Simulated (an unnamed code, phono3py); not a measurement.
Records of electronic-structure calculations.

```cif
data_ktao3
_symmetry_space_group_name_H-M 'Pm-3m'
_symmetry_Int_Tables_number 221
_cell_length_a 3.9893
_cell_length_b 3.9893
_cell_length_c 3.9893
_cell_angle_alpha 90.000
_cell_angle_beta 90.000
_cell_angle_gamma 90.000
_cell_volume 63.49
loop_
_atom_site_label
_atom_site_type_symbol
_atom_site_symmetry_multiplicity
_atom_site_Wyckoff_symbol
_atom_site_fract_x
_atom_site_fract_y
_atom_site_fract_z
_atom_site_occupancy
K1 K 1 b 0.50000 0.50000 0.50000 1
Ta1 Ta 1 a 0.00000 0.00000 0.00000 1
O1 O 3 d 0.50000 0.00000 0.00000 1
_calc_subject 'KTaO3 (Pm-3m): solver, mesh and scattering choices in phono3py'
_calc_method 'DFT r2SCAN, scalar-relativistic, plane waves, PAW; PAW set soft_1; phono3py on the unnamed code's force constants (and 1 further level or step)'
_calc_program 'unnamed code and phono3py 4.10.0'
_calc_settings_of_one_run 'third order supercell 3×3×3, 3×3×3 supercell, pair cutoff 3.605 Å, dipole term on, q-mesh of the transport sums 13×13×13, isotopes natural, solver RTA, delta function tetrahedron'
_calc_notes 'The last step of the mesh series (15 to 19) moves κ at 300 K by +4.4 %, while the coarsest mesh gives 23 % of the densest value. A measured thermal conductivity near room temperature is 17 W/m/K (arxiv:2307.02058); the calculated 8.92 W/m/K differs by -48 %. Missing scattering can’t explain a value that is too low; the supercell, the cutoff, the meshes, the functional and the use of 0 K frequencies can.'
_calc_kappa_at_300_k_rta_natural_isotopes_mesh_13x13x13 '6.61 W/m/K'
_calc_kappa_at_300_k_rta_pure_mesh_13x13x13 '6.65 W/m/K'
_calc_kappa_at_300_k_lbte_mesh_13x13x13 '8.92 W/m/K'
_calc_kappa_at_300_k_with_coherences_mesh_13x13x13 '7.28 W/m/K'
_calc_kappa_at_300_k_no_dipole_term_mesh_13x13x13 '8.94 W/m/K'
```

```cif
data_zno
_symmetry_space_group_name_H-M 'P6_3mc'
_symmetry_Int_Tables_number 186
_cell_length_a 3.2353
_cell_length_b 3.2353
_cell_length_c 5.2112
_cell_angle_alpha 90.000
_cell_angle_beta 90.000
_cell_angle_gamma 120.000
_cell_volume 47.24
loop_
_atom_site_label
_atom_site_type_symbol
_atom_site_symmetry_multiplicity
_atom_site_Wyckoff_symbol
_atom_site_fract_x
_atom_site_fract_y
_atom_site_fract_z
_atom_site_occupancy
Zn1 Zn 2 b 0.33333 0.66667 0.49967 1
O1 O 2 b 0.66667 0.33333 0.37934 1
_calc_subject 'ZnO (zincite, P6_3mc): thermal conductivity with phono3py'
_calc_method 'DFT r2SCAN, scalar-relativistic, plane waves, PAW; PAW set soft_1; phono3py on the unnamed code's force constants (and 1 further level or step)'
_calc_program 'unnamed code and phono3py 4.10.0'
_calc_settings_of_one_run 'third order supercell 3×3×2, 3×3×2 supercell, pair cutoff 3.385 Å, dipole term on, q-mesh of the transport sums 17×17×9, isotopes natural, solver RTA, delta function tetrahedron'
_calc_notes 'The last step of the mesh series (21x21x11 to 25x25x13) moves κ at 300 K by -0.5 %, while the coarsest mesh gives 74 % of the densest value. A measured thermal conductivity near room temperature is 60 W/m/K (arXiv:1611.05714); the calculated 45.2 W/m/K differs by -25 %. Missing scattering can’t explain a value that is too low; the supercell, the cutoff, the meshes, the functional and the use of 0 K frequencies can.'
_calc_kappa_at_300_k_rta_natural_isotopes_mesh_17x17x9 '41.9 W/m/K'
_calc_kappa_at_300_k_rta_pure_mesh_17x17x9 '46.6 W/m/K'
_calc_kappa_at_300_k_with_coherences_mesh_17x17x9 '42.0 W/m/K'
_calc_kappa_at_300_k_no_dipole_term_mesh_17x17x9 '47.0 W/m/K'
```

Wall times in the study that this comes from, which may hold more runs than are used here (r2SCAN), on shared hosts:

| program | run | formula | atoms | k-mesh | cutoff | supercell | third-order supercell | dense mesh | hardware | runs | wall time |
| --- | --- | --- | --- | --- | --- | --- | --- | --- | --- | --- | --- |
| unnamed code | finite-displacement phonons and thermal conductivity | ZnO | 4 in the unit cell | 9×9×6 | 500 eV | 3×3×2 | 3×3×2 | 17×17×9 | 1 × NVIDIA GB200 (shared by up to 2 runs) with 18 threads of Arm Neoverse V2 | 1 | 15 min |
| phono3py | three-phonon scattering from given force constants | ZnO | 4 in the unit cell | – | – | 3×3×2 | 3×3×2 | 15×15×9 to 25×25×13 | 8 threads of Intel Xeon at 2.70GHz | 13 | 1.4 s to 5.9 min each |
| phono3py | three-phonon scattering from given force constants (altered settings) | ZnO | 4 in the unit cell | – | – | 3×3×2 | 3×3×2 | 5×5×3 to 17×17×9 | 8 threads of Intel Xeon at 2.70GHz | 4 | 1.2 to 37 s each |
| phono3py | three-phonon scattering from given force constants | KTaO3 | 5 in the unit cell | – | – | 3×3×3 | 3×3×3 | 11×11×11 to 19×19×19 | 8 threads of Intel Xeon at 2.70GHz | 13 | 1.6 s to 7.7 min each |
| phono3py | three-phonon scattering from given force constants (altered settings) | KTaO3 | 5 in the unit cell | – | – | 3×3×3 | 3×3×3 | various | 8 threads of Intel Xeon at 2.70GHz | 6 | 1.7 to 53 s each |
| unnamed code | finite-displacement phonons and thermal conductivity | KTaO3 | 5 in the unit cell | 6×6×6 | 500 eV | 3×3×3 | 3×3×3 | 13×13×13 | 1 × NVIDIA GB200 (shared by up to 2 runs) with 18 threads of Arm Neoverse V2 | 1 | 23 min |

Each time is that of one step. Some steps read the files of earlier runs, which need not all be listed here.

[Logs are printed without paths, hosts, clocks, repeated set-up lines and the standing remarks that a program may print on its own settings, such as how far it seeks lower states.]

[Hosts, paths, dates, database ids (printed as entryN), source tags and the programs' standing remarks are cut or masked in the printed files.]

[A step with changed settings may run another functional than the one named; its input shows which.]
